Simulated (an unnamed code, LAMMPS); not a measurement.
## Site preference of a vacancy of Ge in amorphous Ge (61 atoms)

Aim: make a vacancy of Ge at several sites of amorphous Ge (61 atoms), relax each, and compare their energies.

Main program and level: unnamed code; Kohn-Sham DFT, revPBE, PAW (set soft_1), plane waves; PAW set soft_1.

## Step 1: The system as given

The cell holds 61 atoms: 61 Ge. Its edges and angles: a = 10.897 Å, b = 10.897 Å, c = 10.897 Å, α = 90.0°, β = 90.0°, γ = 90.0°. 61 atoms (61 Ge) placed at random at 5.68 g/cm³, melted at 3500 K for 10 ps at fixed volume with the Tersoff potential (Tersoff, Phys. Rev. B 39, 5566 (1989)). Quenched from 3500 K to 100 K at 5 K/ps and fixed volume, held 5 ps, then minimised at fixed cell.

Limits known from the start: The quench rate of 5 K/ps is orders of magnitude faster than experiment, which tends to freeze in extra defects. The network of bonds at the start is that of the classical potential that made the cell, and needn't be the one that DFT or experiment would give. Sampling is at Γ alone, for a cell whose shortest periodic width is 11 Å.

## Step 2: Single point at the start

The forces at the start show how far the geometry lies from a minimum of this functional.

input.yaml

```yaml
crystal:
  lattice:
    - [10.8974, 0.0, 0.0]
    - [0.0, 10.8974, 0.0]
    - [0.0, 0.0, 10.8974]
  atoms:
    - { symbol: Ge, position: [0.47201, 0.23269, 0.12765] }
    - { symbol: Ge, position: [0.61779, 0.69871, 0.83892] }
    - { symbol: Ge, position: [0.37493, 0.96518, 0.35572] }
    - { symbol: Ge, position: [0.9814, 0.20673, 0.85353] }
    - { symbol: Ge, position: [0.68478, 0.25374, 0.18943] }
    - { symbol: Ge, position: [0.93797, 0.6081, 0.72333] }
    - { symbol: Ge, position: [0.51158, 0.59883, 0.12463] }
    - { symbol: Ge, position: [0.30127, 0.61946, 0.254] }
    - { symbol: Ge, position: [0.61244, 0.87321, 0.68162] }
    - { symbol: Ge, position: [0.05829, 0.83717, 0.45508] }
    - { symbol: Ge, position: [0.75089, 0.3469, 0.57008] }
    - { symbol: Ge, position: [0.79438, 0.3868, 0.34919] }
    - { symbol: Ge, position: [0.71707, 0.53366, 0.70938] }
    - { symbol: Ge, position: [0.83584, 0.32287, 0.99982] }
    - { symbol: Ge, position: [0.00417, 0.91035, 0.05271] }
    - { symbol: Ge, position: [0.04158, 0.46876, 0.58663] }
    - { symbol: Ge, position: [0.80137, 0.90214, 0.55829] }
    - { symbol: Ge, position: [0.97877, 0.51019, 0.37842] }
    - { symbol: Ge, position: [0.33877, 0.68654, 0.62582] }
    - { symbol: Ge, position: [0.36234, 0.13261, 0.87569] }
    - { symbol: Ge, position: [0.4066, 0.00716, 0.05844] }
    - { symbol: Ge, position: [0.19197, 0.00309, 0.1788] }
    - { symbol: Ge, position: [0.87673, 0.10477, 0.4816] }
    - { symbol: Ge, position: [0.2688, 0.77102, 0.42215] }
    - { symbol: Ge, position: [0.97917, 0.82566, 0.67426] }
    - { symbol: Ge, position: [0.69243, 0.00654, 0.85301] }
    - { symbol: Ge, position: [0.67407, 0.1316, 0.38543] }
    - { symbol: Ge, position: [0.69998, 0.76531, 0.39909] }
    - { symbol: Ge, position: [0.64221, 0.55708, 0.30856] }
    - { symbol: Ge, position: [0.59488, 0.93985, 0.30023] }
    - { symbol: Ge, position: [0.55624, 0.21581, 0.56678] }
    - { symbol: Ge, position: [0.91137, 0.71747, 0.33866] }
    - { symbol: Ge, position: [0.08305, 0.57862, 0.8961] }
    - { symbol: Ge, position: [0.35164, 0.77214, 0.05613] }
    - { symbol: Ge, position: [0.96818, 0.50841, 0.06601] }
    - { symbol: Ge, position: [0.5673, 0.66101, 0.56252] }
    - { symbol: Ge, position: [0.34426, 0.20233, 0.3113] }
    - { symbol: Ge, position: [0.63489, 0.9551, 0.07425] }
    - { symbol: Ge, position: [0.36848, 0.32459, 0.50086] }
    - { symbol: Ge, position: [0.89108, 0.71785, 0.11712] }
    - { symbol: Ge, position: [0.19856, 0.84006, 0.72967] }
    - { symbol: Ge, position: [0.39836, 0.65748, 0.85508] }
    - { symbol: Ge, position: [0.25769, 0.47387, 0.63575] }
    - { symbol: Ge, position: [0.46063, 0.00706, 0.5714] }
    - { symbol: Ge, position: [0.65682, 0.38124, 0.87316] }
    - { symbol: Ge, position: [0.18628, 0.25711, 0.94529] }
    - { symbol: Ge, position: [0.09047, 0.0495, 0.39037] }
    - { symbol: Ge, position: [0.47006, 0.42066, 0.9954] }
    - { symbol: Ge, position: [0.67896, 0.73842, 0.04804] }
    - { symbol: Ge, position: [0.27506, 0.45349, 0.86491] }
    - { symbol: Ge, position: [0.57134, 0.19106, 0.79355] }
    - { symbol: Ge, position: [0.4433, 0.52382, 0.41298] }
    - { symbol: Ge, position: [0.17684, 0.18245, 0.5559] }
    - { symbol: Ge, position: [0.83626, 0.0876, 0.09936] }
    - { symbol: Ge, position: [0.28097, 0.03902, 0.69472] }
    - { symbol: Ge, position: [0.12918, 0.46854, 0.22068] }
    - { symbol: Ge, position: [0.9511, 0.19976, 0.26949] }
    - { symbol: Ge, position: [0.16212, 0.24513, 0.17566] }
    - { symbol: Ge, position: [0.15858, 0.78298, 0.9424] }
    - { symbol: Ge, position: [0.92121, 0.98601, 0.84771] }
    - { symbol: Ge, position: [0.96486, 0.26076, 0.63594] }
kpoints:
  mp_grid: { grid: [1, 1, 1] }
hamiltonian:
  xc: revpbe
  pseudopotentials: { kind: paw, paw: { folder: soft_1 } }
scf:
  occupations: { method: fermi_dirac, width: 0.05 }
output:
  forces: true
```

Run with:

```bash
$ dft run input.yaml --threads 4 --pin off --max-ram 8192MiB --backend cpu --events-out ev --progress --plain --runs-dir out
```

The program printed:

```text
[...]
Pseudopotentials: kind: paw
Pseudopotential: Ge, paw, valence charge 14, recommended cutoff 420 eV (normal), soft_1/Ge.paw
[... 5 lines on functional and potentials left out ...]
Crystal: 61 atoms, lattice volume = 1294.103 Å³
Basis set: ecut = 420 eV, 25341 PW (Γ), exchange–correlation on 150×150×150 points (8 copies of the dense FFT grid, shifted against one another)
Bands: 488, of which v1, the nominal top of the filled ones, is band 427 counted from 1 (426 counted from 0)
Symmetry: 1 space group operations
Space group: P1 (ITA 1), of the structure as read, at distance tolerance 1.1e-4 Å
k-points: 1
[... 4 lines on functional and potentials left out ...]
Initial density: superposition of atomic densities (chi_scale 0.1, normalization cell)
Initial wavefunctions: pseudopotential atomic-orbital guess
[...]
SCF iter   1: F=—  HF=-262222.195065 eV  |F-HF|=—  |Δ(HF+E_count)|=         —  Δρ=3.10e-2  dr2=1.17e1  ethr=3.10e-3  ⟨swp⟩=6.0  Hψ=1751  notcnv=0
preconditioner: auto → LDOS  [metal: Δε(μ)=0.055 eV  Ē_g=21.362 eV  σ=0.050 eV  W_gap=0.27  n_scr=364 (ndim 8)  ℏωp=30.2 eV  f_vac=0.011  D(μ)=29.05/eV (n_scr^D=178)  β→1.0]
[...]
SCF iter  11: F=—  HF=-262221.600517 eV  |F-HF|=—  |Δ(HF+E_count)|=   9.13e-8  Δρ=1.73e-6  dr2=1.12e-7  ethr=1.17e-11  ⟨swp⟩=4.0  Hψ=1453  notcnv=0
SCF iter  12: F=-262221.600517 eV  HF=-262221.600517 eV  |F-HF|=1.93e-8  |Δ(HF+E_count)|=   1.07e-8  Δρ=8.25e-7  dr2=2.54e-8  ethr=1.17e-11  ⟨swp⟩=3.0  Hψ=1350  notcnv=0
SCF 1 converged in 12 iterations: F = -262221.600517 eV  dr2 = 2.54e-8
[...]
SCF converged after 12 iterations
Free energy (F): -262221.600517 eV
Harris-Foulkes:  -262221.600517 eV  (|F-HF|=1.93e-8)
Internal energy: -262221.331854 eV  (E = F + TS)
E sigma→0 (E₀):  -262221.466185 eV
Entropy (-TS):   -0.268663 eV (-4.404 meV/atom)
Fermi energy:    9.346787 eV
--- Per-component energies (eV) ---
[...]
Σ components = -262221.600517   (vs F -262221.600517, Δ=0.00e0)
--- Forces (eV/Å), atoms counted from 1 ---
  atom   1  Ge    -0.00693831     0.01128591    -0.20629791
  atom   2  Ge     0.15096791     0.25543670    -0.44834439
  atom   3  Ge     0.48374694    -0.07466472     0.11974634
  atom   4  Ge     0.03532443     0.09912703     0.05110350
[...]
atom  61  Ge     0.27498688     0.27994478     0.03675721
  max |Σ_I F_I| component: 1.15e-5 eV/Å
```

Elapsed: 27 s, on 4 threads of Arm Neoverse V2, shared host; peak memory 1.9 GiB; 1.7 min of CPU time.

The r.m.s. force at the start is 0.26 eV/Å.

## Step 3: Relaxation

With the cell held, the atoms are moved downhill towards a nearby minimum.

input.yaml

```yaml
crystal:
  lattice:
    - [10.8974, 0.0, 0.0]
    - [0.0, 10.8974, 0.0]
    - [0.0, 0.0, 10.8974]
  atoms:
    [... the 61 atom lines of step 2 ...]
kpoints:
  mp_grid: { grid: [1, 1, 1] }
hamiltonian:
  xc: revpbe
  pseudopotentials: { kind: paw, paw: { folder: soft_1 } }
scf:
  occupations: { method: fermi_dirac, width: 0.05 }
output:
  forces: true
relax:
  f_tol: 0.05
  max_steps: 120
```

The program printed:

```text
[...]
Crystal: 61 atoms, lattice volume = 1294.103 Å³
Basis set: ecut = 420 eV, 25341 PW (Γ), exchange–correlation on 150×150×150 points (8 copies of the dense FFT grid, shifted against one another)
Bands: 513, of which v1, the nominal top of the filled ones, is band 427 counted from 1 (426 counted from 0)
Symmetry: 1 space group operations
[...]
k-points: 1
[...]
SCF iter   1: F=—  HF=-262222.193953 eV  |F-HF|=—  |Δ(HF+E_count)|=         —  Δρ=3.10e-2  dr2=1.17e1  ethr=3.10e-3  ⟨swp⟩=6.0  Hψ=1822  notcnv=0
[...]
SCF iter   7: F=—  HF=-262221.600531 eV  |F-HF|=—  |Δ(HF+E_count)|=   4.19e-5  Δρ=6.31e-5  dr2=1.45e-4  ethr=9.89e-8  ⟨swp⟩=2.0  Hψ=878  notcnv=0  defer=62
SCF iter   8: F=-262221.600498 eV  HF=-262221.600518 eV  |F-HF|=1.96e-5  |Δ(HF+E_count)|=   1.31e-5  Δρ=2.76e-5  dr2=2.83e-5  ethr=7.32e-9  ⟨swp⟩=2.0  Hψ=1496  notcnv=0
SCF 1 converged in 8 iterations: F = -262221.600498 eV  dr2 = 2.83e-5
[...]
relax step   1: F+E_penalty+E_count = -262221.60049822 eV  Δ(F+E_penalty+E_count) = +0.000e0 eV  max|allowed force component| = 8.016e-1 eV/Å  Δτ_max = 0.0000 Å  (8 SCF iters, dr2 threshold 6.25e-5 eV, accepted)
[...]
relax step   2: F+E_penalty+E_count = -262222.75729269 eV  Δ(F+E_penalty+E_count) = -1.157e0 eV  max|allowed force component| = 3.698e-1 eV/Å  Δτ_max = 0.1949 Å  (6 SCF iters, dr2 threshold 4.02e-5 eV, accepted)
[...]
relax step   3: F+E_penalty+E_count = -262223.30163731 eV  Δ(F+E_penalty+E_count) = -5.443e-1 eV  max|allowed force component| = 2.775e-1 eV/Å  Δτ_max = 0.1950 Å  (7 SCF iters, dr2 threshold 8.55e-6 eV, accepted)
relax step   4: F+E_penalty+E_count = -262223.66466925 eV  Δ(F+E_penalty+E_count) = -3.630e-1 eV  max|allowed force component| = 2.441e-1 eV/Å  Δτ_max = 0.1956 Å  (6 SCF iters, dr2 threshold 1.64e-5 eV, accepted)
relax step   5: F+E_penalty+E_count = -262223.83119579 eV  Δ(F+E_penalty+E_count) = -1.665e-1 eV  max|allowed force component| = 3.773e-1 eV/Å  Δτ_max = 0.1945 Å  (6 SCF iters, dr2 threshold 3.36e-5 eV, accepted)
relax step   6: F+E_penalty+E_count = -262223.94278336 eV  Δ(F+E_penalty+E_count) = -1.116e-1 eV  max|allowed force component| = 2.527e-1 eV/Å  Δτ_max = 0.1093 Å  (6 SCF iters, dr2 threshold 1.00e-4 eV, accepted)
relax step   7: F+E_penalty+E_count = -262224.08119586 eV  Δ(F+E_penalty+E_count) = -1.384e-1 eV  max|allowed force component| = 2.072e-1 eV/Å  Δτ_max = 0.1991 Å  (6 SCF iters, dr2 threshold 2.86e-5 eV, accepted)
relax step   8: F+E_penalty+E_count = -262224.13045965 eV  Δ(F+E_penalty+E_count) = -4.926e-2 eV  max|allowed force component| = 2.831e-1 eV/Å  Δτ_max = 0.2000 Å  (6 SCF iters, dr2 threshold 1.93e-5 eV, accepted)
relax step   9: F+E_penalty+E_count = -262224.17420009 eV  Δ(F+E_penalty+E_count) = -4.374e-2 eV  max|allowed force component| = 1.876e-1 eV/Å  Δτ_max = 0.0978 Å  (6 SCF iters, dr2 threshold 5.39e-5 eV, accepted)
relax step  10: F+E_penalty+E_count = -262224.19035121 eV  Δ(F+E_penalty+E_count) = -1.615e-2 eV  max|allowed force component| = 7.889e-2 eV/Å  Δτ_max = 0.1081 Å  (6 SCF iters, dr2 threshold 1.54e-5 eV, accepted)
relax step  11: F+E_penalty+E_count = -262224.21184818 eV  Δ(F+E_penalty+E_count) = -2.150e-2 eV  max|allowed force component| = 9.024e-2 eV/Å  Δτ_max = 0.0797 Å  (7 SCF iters, accepted)
relax step  12: F+E_penalty+E_count = -262224.22865991 eV  Δ(F+E_penalty+E_count) = -1.681e-2 eV  max|allowed force component| = 1.401e-1 eV/Å  Δτ_max = 0.1757 Å  (8 SCF iters, accepted)
relax step  13: F+E_penalty+E_count = -262224.24269007 eV  Δ(F+E_penalty+E_count) = -1.403e-2 eV  max|allowed force component| = 7.087e-2 eV/Å  Δτ_max = 0.0258 Å  (5 SCF iters, dr2 threshold 1.96e-5 eV, accepted)
relax step  14: F+E_penalty+E_count = -262224.25578762 eV  Δ(F+E_penalty+E_count) = -1.310e-2 eV  max|allowed force component| = 6.643e-2 eV/Å  Δτ_max = 0.0504 Å  (7 SCF iters, accepted)
relax step  15: F+E_penalty+E_count = -262224.26349978 eV  Δ(F+E_penalty+E_count) = -7.712e-3 eV  max|allowed force component| = 5.940e-2 eV/Å  Δτ_max = 0.0499 Å  (7 SCF iters, accepted)
relax step  16: F+E_penalty+E_count = -262224.27314134 eV  Δ(F+E_penalty+E_count) = -9.642e-3 eV  max|allowed force component| = 6.746e-2 eV/Å  Δτ_max = 0.1085 Å  (6 SCF iters, dr2 threshold 2.82e-6 eV, accepted)
relax step  17: F+E_penalty+E_count = -262224.28066856 eV  Δ(F+E_penalty+E_count) = -7.527e-3 eV  max|allowed force component| = 1.642e-1 eV/Å  Δτ_max = 0.1949 Å  (7 SCF iters, dr2 threshold 3.64e-6 eV, accepted)
relax step  18: F+E_penalty+E_count = -262224.30908779 eV  Δ(F+E_penalty+E_count) = -2.842e-2 eV  max|allowed force component| = 5.822e-2 eV/Å  Δτ_max = 0.0431 Å  (5 SCF iters, dr2 threshold 2.70e-5 eV, accepted)
relax step  19: F+E_penalty+E_count = -262224.35241455 eV  Δ(F+E_penalty+E_count) = -4.333e-2 eV  max|allowed force component| = 1.404e-1 eV/Å  Δτ_max = 0.1970 Å  (8 SCF iters, accepted)
relax step  20: F+E_penalty+E_count = -262224.37958787 eV  Δ(F+E_penalty+E_count) = -2.717e-2 eV  max|allowed force component| = 2.482e-1 eV/Å  Δτ_max = 0.1393 Å  (8 SCF iters, accepted)
relax step  21: F+E_penalty+E_count = -262224.41967690 eV  Δ(F+E_penalty+E_count) = -4.009e-2 eV  max|allowed force component| = 1.602e-1 eV/Å  Δτ_max = 0.0980 Å  (5 SCF iters, dr2 threshold 6.16e-5 eV, accepted)
relax step  22: F+E_penalty+E_count = -262224.44123863 eV  Δ(F+E_penalty+E_count) = -2.156e-2 eV  max|allowed force component| = 2.798e-1 eV/Å  Δτ_max = 0.1914 Å  (7 SCF iters, dr2 threshold 1.07e-5 eV, accepted)
relax step  23: F+E_penalty+E_count = -262224.49132177 eV  Δ(F+E_penalty+E_count) = -5.008e-2 eV  max|allowed force component| = 2.139e-1 eV/Å  Δτ_max = 0.1300 Å  (6 SCF iters, dr2 threshold 3.26e-5 eV, accepted)
relax step  24: F+E_penalty+E_count = -262224.53368384 eV  Δ(F+E_penalty+E_count) = -4.236e-2 eV  max|allowed force component| = 1.447e-1 eV/Å  Δτ_max = 0.1100 Å  (6 SCF iters, dr2 threshold 2.67e-5 eV, accepted)
relax step  25: F+E_penalty+E_count = -262224.55722868 eV  Δ(F+E_penalty+E_count) = -2.354e-2 eV  max|allowed force component| = 6.599e-2 eV/Å  Δτ_max = 0.0801 Å  (6 SCF iters, dr2 threshold 9.58e-6 eV, accepted)
[...]
relax step  26: F+E_penalty+E_count = -262224.56302728 eV  Δ(F+E_penalty+E_count) = -5.799e-3 eV  max|allowed force component| = 3.257e-2 eV/Å  Δτ_max = 0.0266 Å  (7 SCF iters, accepted)
SCF converged after 7 iterations
Free energy (F): -262224.563027 eV
[...]
Internal energy: -262224.516161 eV  (E = F + TS)
E sigma→0 (E₀):  -262224.539594 eV
Entropy (-TS):   -0.046866 eV (-0.768 meV/atom)
Fermi energy:    9.309256 eV
[...]
Σ components = -262224.563027   (vs F -262224.563027, Δ=0.00e0)
--- Forces (eV/Å), atoms counted from 1 ---
  atom   1  Ge     0.00190738     0.00884989    -0.00752145
  atom   2  Ge    -0.00154386     0.00484906     0.00710945
  atom   3  Ge    -0.00082625    -0.00268980     0.00596251
  atom   4  Ge    -0.01130864     0.00222384    -0.00725636
[...]
atom  61  Ge     0.01385710    -0.00521195    -0.00009226
  max |Σ_I F_I| component: 2.30e-5 eV/Å
--- Relaxed structure (26 steps of the walk, 26 accepted, 0 SCFs on fresh bases) ---
  F+E_penalty+E_count = -262224.56302728 eV   max|allowed force component| = 3.257e-2 eV/Å
  atoms:
    - { symbol: Ge, position: [0.454345, 0.243730, 0.120915] }
    - { symbol: Ge, position: [0.633629, 0.691365, 0.817361] }
    - { symbol: Ge, position: [0.400182, 0.953518, 0.370488] }
    - { symbol: Ge, position: [0.985547, 0.233689, 0.829257] }
[...]
- { symbol: Ge, position: [1.023672, 0.325399, 0.621560] }
```

Run time: 6.8 min. Hardware: 4 threads; peak memory 1.9 GiB.

The relaxation converged after 26 steps, 2.96 eV below its start, with a largest force component of 0.033 eV/Å.

(Part 1 of 4 ends here.)

[Long decimals in the printed logs are rounded to 6 places.]

[Logs are printed without paths, hosts, clocks, repeated set-up lines and the standing remarks that a program may print on its own settings, such as how far it seeks lower states.]

[Hosts, paths, dates, database ids (printed as entryN), source tags and the programs' standing remarks are cut or masked in the printed files.]
